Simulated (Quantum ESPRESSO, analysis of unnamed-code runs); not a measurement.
# V_N in AlN (P6_3mc): configuration coordinates (+1/0) (Quantum ESPRESSO), part 2 of 2

How strongly does a change of charge (+1/0) at V_N couple to the lattice of AlN (P6_3mc)? Model: a cell of 72 host atoms with 1 N taken out.

Quantum ESPRESSO 7.5; Quantum ESPRESSO plane-wave DFT, PBE, GBRV 1.5 PBE potentials; two charge states of a defect supercell and the line between their minima.

So far: Set-up; Relaxation at charge +1; Relaxation at charge 0.

## Step 3: Relaxation at charge 0 (continued)

Level of this step: Quantum ESPRESSO plane-wave DFT, PBE, GBRV 1.5 PBE potentials; relaxation of all atoms of a defect supercell at fixed charge in a uniform background (Quantum ESPRESSO).

Levels next to the filling edge at the end (bands from 1, the run's own zero):

| spin | band | energy (eV) | filled by count |
| --- | --- | --- | --- |
| up | 138 | 6.563 | yes |
| up | 139 | 6.624 | yes |
| up | 140 | 6.624 | yes |
| up | 141 | 6.800 | yes |
| up | 142 | 10.141 | yes |
| up | 143 | 10.916 | no |
| up | 144 | 10.943 | no |
| up | 145 | 11.076 | no |
| up | 146 | 11.856 | no |
| up | 147 | 11.863 | no |
| down | 137 | 6.333 | yes |
| down | 138 | 6.629 | yes |
| down | 139 | 6.630 | yes |
| down | 140 | 6.778 | yes |
| down | 141 | 6.817 | yes |
| down | 142 | 10.818 | no |
| down | 143 | 11.094 | no |
| down | 144 | 11.142 | no |
| down | 145 | 11.154 | no |
| down | 146 | 11.938 | no |

First to last step the energy falls by 0.639 eV; the largest move, 0.11 Å, is that of Al33.

## Step 4: Single points along the line

The straight line between the two minima reduces the change of structure to one coordinate; points past both ends test how harmonic the wells are.

R(λ) = R₀ + λ (R₁ − R₀), centre of mass held: λ = 0 is the minimum of charge 0, λ = 1 that of charge +1. One of the runs, charge +1 at λ = 0:

pw.in reads:

```
&CONTROL
  calculation = 'scf'
  prefix = 'pwscf'
  outdir = './tmp'
  pseudo_dir = './pseudo'
  tprnfor = .true.
  disk_io = 'low'
/
&SYSTEM
  ibrav = 0
  nat = 71
  ntyp = 2
  ecutwfc = 45
  ecutrho = 360
  nbnd = 149
  occupations = 'smearing'
  smearing = 'fd'
  degauss = 0.00073499
  tot_charge = 1
  nosym = .true.
/
&ELECTRONS
  conv_thr = 7d-08
  electron_maxstep = 100
  mixing_beta = 0.5
  startingpot = 'file'
  startingwfc = 'file'
/
ATOMIC_SPECIES
Al    26.9815 al_pbe_v1.uspp.F.UPF
N     14.0070 n_pbe_v1.2.uspp.F.UPF
CELL_PARAMETERS angstrom
   9.3970839448    0.0000000002    0.0000000000
  -4.6985421224    8.1381134997    0.0000000000
   0.0000000000    0.0000000000   10.0476192050
ATOMIC_POSITIONS crystal
Al     0.2232331062    0.1118585840    0.2485520207
Al     0.1111199546    0.2220657143    0.5000158769
[... 23 atom lines left out ...]
Al     0.4470770337    0.2284298285    0.5025772681
[... 6 atom lines left out ...]
Al     0.5560906630    0.4429747126    0.2406405467
Al     0.4470302908    0.5524685240    0.5053452516
[... 1 atom line left out ...]
Al     0.5549619847    0.4443835113    0.7454351059
[... 5 atom lines left out ...]
N      0.5554156227    0.7745330800    0.4408839820
[... 14 atom lines left out ...]
Al     0.7710028687    0.5524335625    0.5028465041
[... 13 atom lines left out ...]
N      0.7775798933    0.8887649627    0.6907744288
K_POINTS gamma
```

Started as:

```console
> OMP_NUM_THREADS=1 mpirun -n 4 pw.x -in pw.in > pw.out
```

The program printed:

```text
[shortened: banners, details of potentials and solvers, and blank lines are left out]
[banner, memory and clock lines left out]
     gamma-point specific algorithms are used
     bravais-lattice index     =            0
     lattice parameter (alat)  =      17.7579  a.u.
     unit-cell volume          =    5185.3326 (a.u.)^3
     number of atoms/cell      =           71
     number of atomic types    =            2
     number of electrons       =       282.00
     number of Kohn-Sham states=          149
     kinetic-energy cutoff     =      45.0000  Ry
     charge density cutoff     =     360.0000  Ry
     scf convergence threshold =      7.0E-08
     mixing beta               =       0.5000
     number of iterations used =            8  plain     mixing
     Exchange-correlation= SLA  PW   PBE  PBE
                           (   1   4   3   4   0   0   0)
     crystal axes: (cart. coord. in units of alat)
               a(1) = (   1.000000   0.000000   0.000000 )
[...]
The initial density is read from file :
     ./tmp/pwscf.save/charge-density
     Self-consistent Calculation
     iteration #  1     ecut=    45.00 Ry     beta= 0.50
[...]
total energy              =    -953.30765785 Ry
     estimated scf accuracy    <       1.88443579 Ry
     iteration #  2     ecut=    45.00 Ry     beta= 0.50
[...]
total energy              =    -953.78809061 Ry
     estimated scf accuracy    <       0.00000027 Ry
     iteration # 10     ecut=    45.00 Ry     beta= 0.50
[...]
k = 0.0000 0.0000 0.0000 ( 13218 PWs)   bands (ev):
    -8.1901  -7.4083  -7.2928  -7.1082  -7.1075  -6.9635  -6.9620  -6.9090
[...]
the Fermi energy is     7.4124 ev
!    total energy              =    -953.78809060 Ry
     estimated scf accuracy    <       0.00000005 Ry
[...]
convergence has been achieved in  10 iterations
     Forces acting on atoms (cartesian axes, Ry/au):
     atom    1 type  1   force =    -0.01284036   -0.01069931   -0.00281053
[...]
Total force =     0.179123     Total SCF correction =     0.000457
```

Energies over each state's relaxed minimum (eV):

| λ | Q (amu½ Å) | charge +1 | charge 0 |
| --- | --- | --- | --- |
| -0.4 | -0.486 | 0.9138 | 0.0741 |
| 0 | 0.000 | 0.4649 | 0.0000 |
| 0.5 | 0.608 | 0.1158 | 0.1112 |
| 1 | 1.216 | 0.0000 | 0.4208 |
| 1.4 | 1.702 | 0.0728 | 0.6366 * |

A star marks a point with partly filled levels or a much changed spin density, which may lie on another state.

## Step 5: Configuration-coordinate diagram

Each curve is fitted by a parabola E = ½ Ω² Q² through its minimum; S = relaxation energy / ħΩ. Starred points are left out of the fits.

ΔQ = 1.215 amu½ Å, ΔR = 0.261 Å, modal mass 21.7 amu.

| state | ħΩ (meV) | relaxation energy (eV) | S | largest miss (meV) |
| --- | --- | --- | --- | --- |
| charge +1 | 51.3 | 0.465 | 9.05 | 1.8 |
| charge 0 | 48.9 | 0.421 | 8.60 | 6.4 |

## Step 6: Outcome

| Item | Value |
| --- | --- |
| ΔQ | 1.22 amu½ Å |
| relaxation energy of charge plus 1 | 0.46 eV |
| relaxation energy of charge 0 | 0.42 eV |
| Huang–Rhys factor of charge 0 | 8.6 |

In words: The change of charge moves the atoms by ΔQ = 1.22 amu½ Å, and the cell's lattice takes up 0.46 eV (charge +1) and 0.42 eV (charge 0). From the minimum of charge 0 to that of charge +1 the largest moves are 0.07 to 0.10 Å, by 3 Al and 2 N atoms, 1.9 to 3.2 Å from the defect's centre. These are differences at fixed charge from uncorrected cell energies; ions beyond the cell can't answer, so in an ionic host they are too small. No level is placed here, since that needs the host's edges and a correction. Limits: one start from small random displacements, which can miss a deeper distorted minimum; one cell of 71 atoms at the zone centre, images 9.4 Å apart; that one point can miss the host's band edges, so a level near an edge may be bound by the sampling alone; PBE makes the gap too small and tends to spread out bound carriers.

[Logs are printed without paths, hosts, clocks, repeated set-up lines and the standing remarks that a program may print on its own settings, such as how far it seeks lower states.]

[Hosts, paths, dates, database ids (printed as entryN), source tags and the programs' standing remarks are cut or masked in the printed files.]
